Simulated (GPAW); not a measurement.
# Cost against accuracy in the optics of TlBr

Aim: to see which settings the spectrum of TlBr depends on, and what each costs.

Program: GPAW 26.7.0. Level of theory: DFT, PBE, plane-wave PAW (GPAW data sets), scalar-relativistic, RPA, optical limit. Results are calculated unless marked as measured.

### Step 1. The starting structure

Symmetry: Pm-3m, No. 221, cubic system. Conventional cell: a = 3.980 Å, b = 3.980 Å, c = 3.980 Å, α = 90.00°, β = 90.00°, γ = 90.00°. Nearest to Tl lie 8 Br at 3.45 Å. Nearest to Br lie 8 Tl at 3.45 Å. Farther neighbours and most contacts between anions are not listed.

As a file:

```cif
data_structure
_symmetry_space_group_name_H-M 'Pm-3m'
_symmetry_Int_Tables_number 221
_cell_length_a 3.9800
_cell_length_b 3.9800
_cell_length_c 3.9800
_cell_angle_alpha 90.000
_cell_angle_beta 90.000
_cell_angle_gamma 90.000
_cell_volume 63.04
loop_
_atom_site_label
_atom_site_type_symbol
_atom_site_symmetry_multiplicity
_atom_site_Wyckoff_symbol
_atom_site_fract_x
_atom_site_fract_y
_atom_site_fract_z
_atom_site_occupancy
Tl1 Tl 1 a 0.00000 0.00000 0.00000 1
Br1 Br 1 b 0.50000 0.50000 0.50000 1
```

### Step 2. Bands for the response

At the fixed density, many empty bands are solved on the mesh of the response, since the spectrum sums over them.

This step: DFT, PBE, plane-wave PAW (GPAW data sets), scalar-relativistic, bands at fixed density (GPAW 26.7.0).

Input file nscf.py:

```python
from ase.dft.bandgap import bandgap
from gpaw import GPAW, FermiDirac

calc = GPAW('gs.gpw').fixed_density(kpts={'size': (9, 9, 9), 'gamma': True}, nbands=63, convergence={'bands': 57},
                                    occupations=FermiDirac(0.001), txt='nscf.txt')
print('gap (eV)', bandgap(calc, output=None)[0])
print('direct gap (eV)', bandgap(calc, direct=True, output=None)[0])
print('top band over the Fermi level (eV)', min(calc.get_eigenvalues(kpt=k)[56] for k in range(len(calc.get_ibz_k_points()))) - calc.get_fermi_level())
calc.write('full.gpw', mode='all')
```

Command:

```sh
$ OMP_NUM_THREADS=1 python nscf.py
```

Numbers of over 12 decimals in the logs are rounded to 6 here.

What it wrote:

```text
Diagonalizing LCAO Hamiltonian
Converting LCAO to pw mode
convergence criteria:
- Maximum integral of absolute [eigenst]ate change: 4e-08 eV^2 / valence electron
maximum number of iterations: 150

SCF iterations
|iter     |      energy | eigst |  dens |
|iter:   1||             | +3.91 |       |
|iter:   2||             | +2.66 |       |
|iter:   3||             | +1.54 |       |
[...]
|iter:  12||             | -6.78 |       |
|iter:  13||             | -7.19 |       |
|iter:  14||             | -7.49c|       |
SCF steps: 14
  __  _  _
 | _ |_)|_||  |
 |__||  | ||/\| - 26.7.0

Versions:
  Python: 3.12.14
  ASE:    3.29.0
  Numpy:  2.5.5
  Scipy:  1.18.1
  Libxc:  7.0.0

Input parameters:
  mode=PW(ecut=500.0),
  convergence={'bands': 57},
  gpts=array([21, 21, 21]),
  kpts=MonkhorstPack(size=(9, 9, 9), gamma=True),
  maxiter=150,
  nbands=63,
  occupations=Occupations(name='fermi-dirac', width=0.001, fixmagmom=False),
  parallel={},
  xc=XC(name='PBE')

--- standard output ---
gap (eV) 2.091074
direct gap (eV) 2.091074
top band over the Fermi level (eV) 41.288558
```

The job ended after 76 s (1 thread of Arm Neoverse V2, shared host; peak memory 0.21 GiB).

Read-outs, printed or worked out from the files:

- gap on the k-mesh: 2.091 eV
- direct gap on the mesh: 2.091 eV

### Step 3. Dielectric function, RPA

Local fields let the induced charge screen the field inside the cell, which as a rule lowers ε, most along directions where the density is uneven.

This step: DFT, PBE, plane-wave PAW (GPAW data sets), scalar-relativistic, RPA, optical limit (GPAW 26.7.0).

Input file df.py:

```python
from gpaw.response.df import DielectricFunction

df = DielectricFunction('full.gpw', frequencies={'type': 'nonlinear', 'domega0': 0.03, 'omega2': 8},
                        ecut=50,
                        eta=0.15,
                        nbands=57,
                        txt='df.txt')
for direction in ['x']:
    df.get_dielectric_function(xc='RPA', direction=direction, filename=f'df_{direction}.csv')
```

Command:

```sh
$ OMP_NUM_THREADS=1 python df.py
```

What it wrote:

```text
Using integrator: PointIntegrator
NonLinearFrequencyDescriptor(from 0.000 to 59.487 eV, 487 points)
Nonperiodic BCs:  [False False False]
Using integrator: PointIntegrator
NonLinearFrequencyDescriptor(from 0.000 to 59.487 eV, 487 points)
Nonperiodic BCs:  [False False False]

Calculating chi0 body with:
    Ground state adapter containing:
    Number of spins: 1
    Number of kpoints: 729
    Number of irreducible kpoints: 35
    Number of completely occupied states: 10
    Number of partially occupied states: 10

    Linear response parametrization:
    q_c: [0.0, 0.0, 0.0]
[...]
Calculating chi0 optical extensions with:
    Ground state adapter containing:
    Number of spins: 1
    Number of kpoints: 729
    Number of irreducible kpoints: 35
    Number of completely occupied states: 10
    Number of partially occupied states: 10

    Linear response parametrization:
    Number of frequency points: 487
    Planewave cutoff: 50.0
    Number of bands: 57
    Number of planewaves: 57
    Broadening (eta): 0.15
Integrating chi0 head and wings.

Symmetries of q_c:
    Direct symmetries (Uq -> q): 48
    Indirect symmetries (TUq -> q): 0
In total 48 allowed symmetries.

35 groups of equivalent kpoints. 95.198903% reduction.

Integral kind: spectral function wings
```

Wall time 9.9 s (1 thread); peak memory 0.29 GiB.

Numbers from this step:

| Quantity | Value |
| --- | --- |
| electronic dielectric constant ε∞, mean over x, y and z (by symmetry where fewer were run) | 5.638 |
| main peak of Im epsilon, first axis | 4.834 eV |

Values under the direct gap are tails of Lorentzian lines. Im ε, E ∥ x against photon energy; read off at these points:

```
photon energy (eV)  Im ε, E ∥ x
             0.000            0
             0.250       0.0170
             0.500       0.0350
             0.750       0.0555
             1.000       0.0805
             1.250        0.114
             1.500        0.165
             1.750        0.268
             2.000        0.625
             2.250        0.753
             2.500         1.60
             2.750         2.11
             3.000         2.48
             3.250         3.00
             3.500         3.94
             3.750         4.70
             4.000         6.53
             4.250         7.62
             4.500         7.74
             4.750         10.5
             4.840         10.9
             5.000         9.71
             5.250         7.14
             5.500         7.03
             5.750         5.35
             6.000         4.60
             6.250         3.94
             6.500         3.93
             6.750         3.63
             7.000         3.31
             7.250         3.16
             7.500         2.32
             7.750         1.64
             8.000         1.26
             8.250         1.42
             8.500         2.15
             8.750         1.99
             9.000         1.89
             9.250         1.85
             9.500         2.29
             9.549         2.38
             9.750         2.04
            10.000         2.07
            10.250         1.81
            10.500         1.05
            10.750         1.10
            11.000         1.20
            11.250         1.17
            11.500         1.23
            11.750         1.30
            12.000        0.939
            12.250        0.859
            12.500        0.949
            12.750        0.988
            13.000        0.938
            13.250         1.05
            13.500         1.31
            13.750         1.39
```

The Im ε, E ∥ x has its highest peak at 4.84 eV. 

### Step 4. Scissors of 0.4 eV

The gap is opened by hand; the transitions move up and the static response falls.

Changes to df.py since step 3:

```diff
@@ -6,2 +6,3 @@
                         nbands=57,
+                        eshift=0.4,
                         txt='df.txt')
```

Command:

```sh
$ OMP_NUM_THREADS=1 python df.py
```

What it wrote:

```text
Using integrator: PointIntegrator
NonLinearFrequencyDescriptor(from 0.000 to 59.487 eV, 487 points)
Nonperiodic BCs:  [False False False]
Using integrator: PointIntegrator
NonLinearFrequencyDescriptor(from 0.000 to 59.487 eV, 487 points)
Nonperiodic BCs:  [False False False]

Calculating chi0 body with:
    Ground state adapter containing:
    Number of spins: 1
    Number of kpoints: 729
    Number of irreducible kpoints: 35
    Number of completely occupied states: 10
    Number of partially occupied states: 10

    Linear response parametrization:
    q_c: [0.0, 0.0, 0.0]
[...]
Calculating chi0 optical extensions with:
    Ground state adapter containing:
    Number of spins: 1
    Number of kpoints: 729
    Number of irreducible kpoints: 35
    Number of completely occupied states: 10
    Number of partially occupied states: 10

    Linear response parametrization:
    Number of frequency points: 487
    Planewave cutoff: 50.0
    Number of bands: 57
    Number of planewaves: 57
    Broadening (eta): 0.15
Integrating chi0 head and wings.

Symmetries of q_c:
    Direct symmetries (Uq -> q): 48
    Indirect symmetries (TUq -> q): 0
In total 48 allowed symmetries.

35 groups of equivalent kpoints. 95.198903% reduction.

Integral kind: spectral function wings
```

Wall time 10 s (1 thread); peak memory 0.29 GiB.

Numbers from this step:

```
electronic dielectric constant ε∞, mean over x, y and z (by symmetry where fewer were run) : 5.308
main peak of Im epsilon, first axis                                                        : 5.234 eV
```

The runs together. Table of Im ε by photon energy; read off at these points:

```
photon energy (eV)  base run  scissors of 0.4 eV
              0.00         0                   0
              0.50    0.0350              0.0257
              1.00    0.0805              0.0567
              1.50     0.165               0.103
              2.00     0.625               0.204
              2.50      1.60               0.808
              3.00      2.48                2.20
              3.50      3.94                2.97
              4.00      6.53                4.33
              4.50      7.74                7.32
              4.84      10.9                7.68
              5.00      9.71                8.31
              5.22      7.37                10.9
              5.50      7.03                8.78
              6.00      4.60                6.32
              6.50      3.93                4.84
              7.00      3.31                4.09
              7.50      2.32                3.47
              8.00      1.26                2.13
              8.50      2.15                1.23
              9.00      1.89                2.23
              9.50      2.29                1.90
             10.00      2.07                2.37
             10.50      1.05                2.19
             11.00      1.20                1.01
             11.50      1.23                1.21
             12.00     0.939                1.34
             12.50     0.949               0.894
             13.00     0.938               0.988
             13.50      1.31               0.948
```

ε∞ goes from 5.64 to 5.31 and the main peak goes from 4.83 to 5.23 eV, at about the same cost with the bands' step included (this step alone took 10 s, against 9.9 s).

### Step 5. Scissors of 0.8 eV

Changes to df.py since step 4:

```diff
@@ -6,3 +6,3 @@
                         nbands=57,
-                        eshift=0.4,
+                        eshift=0.8,
                         txt='df.txt')
```

Command:

```sh
$ OMP_NUM_THREADS=1 python df.py
```

What it wrote:

```text
Using integrator: PointIntegrator
NonLinearFrequencyDescriptor(from 0.000 to 59.487 eV, 487 points)
Nonperiodic BCs:  [False False False]
Using integrator: PointIntegrator
NonLinearFrequencyDescriptor(from 0.000 to 59.487 eV, 487 points)
Nonperiodic BCs:  [False False False]

Calculating chi0 body with:
    Ground state adapter containing:
    Number of spins: 1
    Number of kpoints: 729
    Number of irreducible kpoints: 35
    Number of completely occupied states: 10
    Number of partially occupied states: 10

    Linear response parametrization:
    q_c: [0.0, 0.0, 0.0]
[...]
Calculating chi0 optical extensions with:
    Ground state adapter containing:
    Number of spins: 1
    Number of kpoints: 729
    Number of irreducible kpoints: 35
    Number of completely occupied states: 10
    Number of partially occupied states: 10

    Linear response parametrization:
    Number of frequency points: 487
    Planewave cutoff: 50.0
    Number of bands: 57
    Number of planewaves: 57
    Broadening (eta): 0.15
Integrating chi0 head and wings.

Symmetries of q_c:
    Direct symmetries (Uq -> q): 48
    Indirect symmetries (TUq -> q): 0
In total 48 allowed symmetries.

35 groups of equivalent kpoints. 95.198903% reduction.

Integral kind: spectral function wings
```

Wall time 9.9 s (1 thread); peak memory 0.29 GiB.

Numbers from this step:

- electronic dielectric constant ε∞, mean over x, y and z (by symmetry where fewer were run): 5.027
- main peak of Im epsilon, first axis: 5.635 eV

The runs together. Im ε against photon energy; read off at these points:

```
photon energy (eV)  base run  scissors of 0.8 eV
              0.00         0                   0
              0.50    0.0350              0.0196
              1.00    0.0805              0.0423
              1.50     0.165              0.0728
              2.00     0.625               0.123
              2.50      1.60               0.253
              3.00      2.48               0.779
              3.50      3.94                2.16
              4.00      6.53                3.11
              4.50      7.74                4.58
              4.84      10.9                6.93
              5.00      9.71                7.61
              5.50      7.03                9.80
              5.61      6.23                10.9
              6.00      4.60                7.66
              6.50      3.93                5.66
              7.00      3.31                4.37
              7.50      2.32                3.85
              8.00      1.26                3.32
              8.50      2.15                1.83
              9.00      1.89                1.32
              9.50      2.29                2.11
             10.00      2.07                1.88
             10.50      1.05                2.18
             11.00      1.20                2.00
             11.50      1.23                1.07
             12.00     0.939                1.20
             12.50     0.949                1.38
             13.00     0.938               0.871
             13.50      1.31               0.994
```

ε∞ goes from 5.64 to 5.03 and the main peak goes from 4.83 to 5.64 eV, at about the same cost with the bands' step included (this step alone took 9.9 s, against 9.9 s).

### Step 6. Scissors of 1.2 eV

Changes to df.py since step 5:

```diff
@@ -6,3 +6,3 @@
                         nbands=57,
-                        eshift=0.8,
+                        eshift=1.2,
                         txt='df.txt')
```

Command:

```sh
$ OMP_NUM_THREADS=1 python df.py
```

What it wrote:

```text
Using integrator: PointIntegrator
NonLinearFrequencyDescriptor(from 0.000 to 59.487 eV, 487 points)
Nonperiodic BCs:  [False False False]
Using integrator: PointIntegrator
NonLinearFrequencyDescriptor(from 0.000 to 59.487 eV, 487 points)
Nonperiodic BCs:  [False False False]

Calculating chi0 body with:
    Ground state adapter containing:
    Number of spins: 1
    Number of kpoints: 729
    Number of irreducible kpoints: 35
    Number of completely occupied states: 10
    Number of partially occupied states: 10

    Linear response parametrization:
    q_c: [0.0, 0.0, 0.0]
[...]
Calculating chi0 optical extensions with:
    Ground state adapter containing:
    Number of spins: 1
    Number of kpoints: 729
    Number of irreducible kpoints: 35
    Number of completely occupied states: 10
    Number of partially occupied states: 10

    Linear response parametrization:
    Number of frequency points: 487
    Planewave cutoff: 50.0
    Number of bands: 57
    Number of planewaves: 57
    Broadening (eta): 0.15
Integrating chi0 head and wings.

Symmetries of q_c:
    Direct symmetries (Uq -> q): 48
    Indirect symmetries (TUq -> q): 0
In total 48 allowed symmetries.

35 groups of equivalent kpoints. 95.198903% reduction.

Integral kind: spectral function wings
```

Wall time 10 s (1 thread); peak memory 0.29 GiB.

Read-outs, printed or worked out from the files:

| Property | Result |
| --- | --- |
| electronic dielectric constant ε∞, mean over x, y and z (by symmetry where fewer were run) | 4.787 |
| main peak of Im epsilon, first axis | 6.034 eV |

The runs together. Im ε against photon energy; read off at these points:

```
photon energy (eV)  base run  scissors of 1.2 eV
              0.00         0                   0
              0.50    0.0350              0.0154
              1.00    0.0805              0.0328
              1.50     0.165              0.0547
              2.00     0.625              0.0864
              2.50      1.60               0.143
              3.00      2.48               0.323
              3.50      3.94               0.807
              4.00      6.53                2.17
              4.50      7.74                2.99
              4.84      10.9                4.45
              5.00      9.71                4.92
              5.50      7.03                7.68
              6.00      4.60                10.9
              6.50      3.93                6.99
              7.00      3.31                5.10
              7.50      2.32                3.66
              8.00      1.26                3.49
              8.50      2.15                3.03
              9.00      1.89                1.52
              9.50      2.29                1.60
             10.00      2.07                1.93
             10.50      1.05                1.86
             11.00      1.20                1.97
             11.50      1.23                1.64
             12.00     0.939                1.16
             12.50     0.949                1.18
             13.00     0.938                1.25
             13.50      1.31               0.872
```

ε∞ goes from 5.64 to 4.79 and the main peak goes from 4.83 to 6.03 eV, at about the same cost with the bands' step included (this step alone took 10 s, against 9.9 s).

(Continued in part 2 of 2.)

[Machine, clock and banner lines and Python warnings are left out of the logs.]

[Logs are printed without paths, hosts, clocks, repeated set-up lines and the standing remarks that a program may print on its own settings, such as how far it seeks lower states.]

[Hosts, paths, dates, database ids (printed as entryN), source tags and the programs' standing remarks are cut or masked in the printed files.]
